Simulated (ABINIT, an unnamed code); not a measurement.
## K2LiGaF6 (Fm-3m): G0W0 on several meshes in ABINIT

Aim: the GW shift of K2LiGaF6 (Fm-3m) against the k mesh.

Program: ABINIT 10.8.3. Level of theory: PBEsol and many-body steps on it, plane waves. Results are calculated unless marked as measured.

Most raw output is cut from this account.

**1. Starting point**

It takes space group Fm-3m (No. 225, cubic). Conventional cell: a = 8.108 Å, b = 8.108 Å, c = 8.108 Å, α = 90.00°, β = 90.00°, γ = 90.00°. Nearest to K lie 12 F at 2.87 Å. Nearest to Li lie 6 F at 2.12 Å. Ga has 6 F at 1.93 Å nearest. Nearest to F lie 1 Ga at 1.93 Å and 1 Li at 2.12 Å and 4 K at 2.87 Å. Farther neighbours and most contacts between anions are not listed.

As a file:

```cif
data_structure
_symmetry_space_group_name_H-M 'Fm-3m'
_symmetry_Int_Tables_number 225
_cell_length_a 8.1084
_cell_length_b 8.1084
_cell_length_c 8.1084
_cell_angle_alpha 90.000
_cell_angle_beta 90.000
_cell_angle_gamma 90.000
_cell_volume 533.10
loop_
_atom_site_label
_atom_site_type_symbol
_atom_site_symmetry_multiplicity
_atom_site_Wyckoff_symbol
_atom_site_fract_x
_atom_site_fract_y
_atom_site_fract_z
_atom_site_occupancy
K1 K 8 c 0.25000 0.25000 0.75000 1
Li1 Li 4 b 0.50000 0.00000 0.00000 1
Ga1 Ga 4 a 0.00000 0.00000 0.00000 1
F1 F 24 e 0.23849 0.00000 0.00000 1
```

The cell and positions are those that the Materials Project relaxed with its own functionals (PBE, PBE+U or r2SCAN), kept fixed.

**2. Empty states on the mesh, 2×2×2 mesh, 282 bands**

This step: ABINIT 10.8.3; DFT, PBEsol, plane waves, norm-conserving pseudopotentials.

The sums over transitions need many empty states on a uniform mesh; this step solves for them.

run.abi

```
acell 3*1.0 Angstrom
rprim 
  -0.000000000000 4.054210000000 4.054210000000
  4.054210000000 -0.000000000000 4.054210000000
  4.054210000000 4.054210000000 -0.000000000000
ntypat 4
znucl 19 3 31 9
natom 10
typat 1 1 2 3 4 4 4 4 4 4
xred 
  0.750000000000 0.750000000000 0.750000000000
  0.250000000000 0.250000000000 0.250000000000
  0.500000000000 0.500000000000 0.500000000000
  0.000000000000 0.000000000000 0.000000000000
  0.761506000000 0.238494000000 0.238494000000
  0.238494000000 0.238494000000 0.761506000000
  0.238494000000 0.761506000000 0.761506000000
  0.238494000000 0.761506000000 0.238494000000
  0.761506000000 0.238494000000 0.761506000000
  0.761506000000 0.761506000000 0.238494000000
pp_dirpath "pseudos"
pseudos "K.upf, Li.upf, Ga.upf, F.upf"
ecut 45
ngkpt 2 2 2
nshiftk 1
shiftk 0 0 0
kptopt 1
chksymbreak 0
iscf -2
irdden 1
istwfk *1
nband 282
nbdbuf 24
tolwfr 1e-09
nstep 60
prtvol 0
indata_prefix "in"
outdata_prefix "out"
tmpdata_prefix "tmp"
```

On the command line:

```
> OMP_NUM_THREADS=1 mpirun -n 3 abinit run.abi > log
```

The job ended after 4 min (3 MPI ranks of Intel Xeon Platinum 8375C at 2.90GHz (Ice Lake), shared host; peak memory 0.5 GiB).

Numbers from this step:

```yaml
gap: 6.016 eV
k_of_the_valence_top: 0, 0, 0
k_of_the_conduction_bottom: 0, 0, 0
least_direct_gap: 6.016 eV
k_points_computed: 3
lowest_point_of_the_top_converged_band_above_the_valence_top: 76.5141 eV
```

On this mesh the gap is 6.016 eV.

The density comes from a self-consistent run that is not shown.

**3. Screening, 2×2×2 mesh, 130 bands, screening to 114.3 eV**

The RPA dielectric matrix is built and inverted for each q.

This step: RPA screening on PBEsol, plane waves, norm-conserving pseudopotentials.

Changes to run.abi since step 2:

```diff
@@ -28,10 +28,11 @@
 chksymbreak 0
-iscf -2
-irdden 1
 istwfk *1
-nband 282
-nbdbuf 24
-tolwfr 1e-09
-nstep 60
-prtvol 0
+occopt 1
+irdwfk 1
+optdriver 3
+nband 130
+ecuteps 4.2
+inclvkb 2
+awtr 1
+symchi 1
 indata_prefix "in"
```

On the command line:

```
> OMP_NUM_THREADS=1 mpirun -n 4 abinit run.abi > log
```

It took 56 s on 4 MPI ranks; peak memory 2.3 GiB.

Numbers from this step:

* ε∞ with local fields, on this mesh, along the program's q direction: 2.087
* the same without local fields: 2.260
* plasma frequency: 29.48 eV
* plane waves in the screening matrix: 339

Local fields lower ε∞ by 8 %. On a Γ-centred mesh this coarse the value itself is usually too large, while a short band sum pulls it down.

**4. 2×2×2**

The self-energy is evaluated for the states that the input lists, and the levels follow from it, in one-shot runs by the linearised quasiparticle equation.

This step: G0W0 on PBEsol, plane waves, norm-conserving pseudopotentials.

Changes to run.abi since step 3:

```diff
@@ -31,8 +31,15 @@
 irdwfk 1
-optdriver 3
+optdriver 4
 nband 130
+gwcalctyp 0
+ecutsigx 45
+symsigma 1
+nkptgw 1
+kptgw 
+  0.0000000000 0.0000000000 0.0000000000
+bdgw 
+  40 46
 ecuteps 4.2
-inclvkb 2
-awtr 1
-symchi 1
+irdscr 1
+ppmodel 1
 indata_prefix "in"
```

It took 11 s on 4 MPI ranks; peak memory 2.2 GiB.

This step gave:

```
G0W0 gap on the points computed              : 10.14 eV
starting gap on the mesh                     : 6.016 eV
k of the valence top                         : 0, 0, 0
k of the conduction bottom                   : 0, 0, 0
Z at the valence top                         : 0.816
Z at the conduction bottom                   : 0.885
least direct G0W0 gap on the computed points : 10.14 eV
```

The gap on the mesh goes from 6.02 eV to 10.14 eV, a correction of +4.13 eV.

**5. Empty states on the mesh, 4×4×4 mesh, 142 bands**

This step: DFT, PBEsol, plane waves, norm-conserving pseudopotentials.

Changes to run.abi since step 4:

```diff
@@ -23,3 +23,3 @@
 ecut 45
-ngkpt 2 2 2
+ngkpt 4 4 4
 nshiftk 1
@@ -28,18 +28,10 @@
 chksymbreak 0
+iscf -2
+irdden 1
 istwfk *1
-occopt 1
-irdwfk 1
-optdriver 4
-nband 130
-gwcalctyp 0
-ecutsigx 45
-symsigma 1
-nkptgw 1
-kptgw 
-  0.0000000000 0.0000000000 0.0000000000
-bdgw 
-  40 46
-ecuteps 4.2
-irdscr 1
-ppmodel 1
+nband 142
+nbdbuf 12
+tolwfr 1e-09
+nstep 60
+prtvol 0
 indata_prefix "in"
```

The job ended after 3 min (4 MPI ranks; peak memory 0.77 GiB; 12 min of CPU time).

Numbers from this step:

* gap: 6.016 eV
* k of the valence top: 0, 0, 0
* k of the conduction bottom: 0, 0, 0
* least direct gap: 6.016 eV
* k points computed: 8
* lowest point of the top converged band, above the valence top: 41.79 eV

On this mesh the gap is 6.016 eV.

**6. Screening, 4×4×4 mesh, 130 bands, screening to 114.3 eV**

This step: RPA screening on PBEsol, plane waves, norm-conserving pseudopotentials.

Changes to run.abi since step 5:

```diff
@@ -28,10 +28,11 @@
 chksymbreak 0
-iscf -2
-irdden 1
 istwfk *1
-nband 142
-nbdbuf 12
-tolwfr 1e-09
-nstep 60
-prtvol 0
+occopt 1
+irdwfk 1
+optdriver 3
+nband 130
+ecuteps 4.2
+inclvkb 2
+awtr 1
+symchi 1
 indata_prefix "in"
```

The job ended after 6.8 min (4 MPI ranks; peak memory 4.4 GiB; 27 min of CPU time).

Numbers from this step:

```
ε∞ with local fields, on this mesh, along the program's q direction : 2.064
the same without local fields                                       : 2.235
plasma frequency                                                    : 29.48 eV
plane waves in the screening matrix                                 : 339
```

**7. 4×4×4**

This step: G0W0 on PBEsol, plane waves, norm-conserving pseudopotentials.

Changes to run.abi since step 6:

```diff
@@ -31,8 +31,15 @@
 irdwfk 1
-optdriver 3
+optdriver 4
 nband 130
+gwcalctyp 0
+ecutsigx 45
+symsigma 1
+nkptgw 1
+kptgw 
+  0.0000000000 0.0000000000 0.0000000000
+bdgw 
+  40 46
 ecuteps 4.2
-inclvkb 2
-awtr 1
-symchi 1
+irdscr 1
+ppmodel 1
 indata_prefix "in"
```

Elapsed: 22 s, on 4 MPI ranks; peak memory 3.9 GiB.

Numbers from this step:

```yaml
g0w0_gap_on_the_points_computed: 10.29 eV
starting_gap_on_the_mesh: 6.016 eV
k_of_the_valence_top: 0, 0, 0
k_of_the_conduction_bottom: 0, 0, 0
z_at_the_valence_top: 0.811
z_at_the_conduction_bottom: 0.881
least_direct_g0w0_gap_on_the_computed_points: 10.29 eV
```

Against G0W0 in ABINIT (2×2×2 mesh, 130 bands, screening to 114.3 eV, Godby-Needs plasmon pole), the gap moves by +0.147 eV.

**8. The runs together**

Times are wall times on 4 MPI ranks of Intel Xeon Platinum 8375C at 2.90GHz (Ice Lake), shared host, good to a factor of about two. A run's time includes the screening step that it read.

| run | mesh | bands | screening cutoff (eV) | DFT gap (eV) | gap on the mesh (eV) | direct (eV) | ε∞ used | time |
| --- | --- | --- | --- | --- | --- | --- | --- | --- |
| 2×2×2 | 2×2×2 | 130 | 114.3 | 6.016 | 10.144 | 10.144 | 2.09 | 67 s |
| 4×4×4 | 4×4×4 | 130 | 114.3 | 6.016 | 10.291 | 10.291 | 2.06 | 7.1 min |

**9. Results**

| Quantity | Value |
| --- | --- |
| 2×2×2 | 10.144 eV |
| 4×4×4 | 10.291 eV |
| known limits | not at the basis limit; no spin-orbit coupling; coarse k mesh |

4×4×4: +0.147 eV against 2×2×2. Bands and cutoff are finite, so the gap is not at the basis limit. The miss can reach some tenths of an eV and take either sign; the mesh is an error of its own. In the G0W0 runs levels were corrected at 1 k point alone, so a gap called «on the mesh» is the least over those, and an edge elsewhere would be missed. The 2×2×2 mesh is coarse for this cell, which bears on the long-range parts of exchange and screening. The many-body steps are scalar-relativistic: spin-orbit coupling is not in them.

[Paths, hosts, dates, memory and timing lines, banners, echoed tables and standing remarks are left out of the program output.]

[Logs are printed without paths, hosts, clocks, repeated set-up lines and the standing remarks that a program may print on its own settings, such as how far it seeks lower states.]

[Runs of the session that timed out or met a known fault of the program may be left out.]

[Hosts, paths, dates, database ids (printed as entryN), source tags and the programs' standing remarks are cut or masked in the printed files.]

[G0W0 gaps are taken among the corrected bands and points alone; a level outside them can change the order at an edge.]

[Where the unnamed code stands beside ABINIT at settings called matched, ABINIT's density can come from a denser mesh and the files from another edition; pairs whose starting gaps differed by over 0.03 eV were left out, so agreement reads better than it is.]
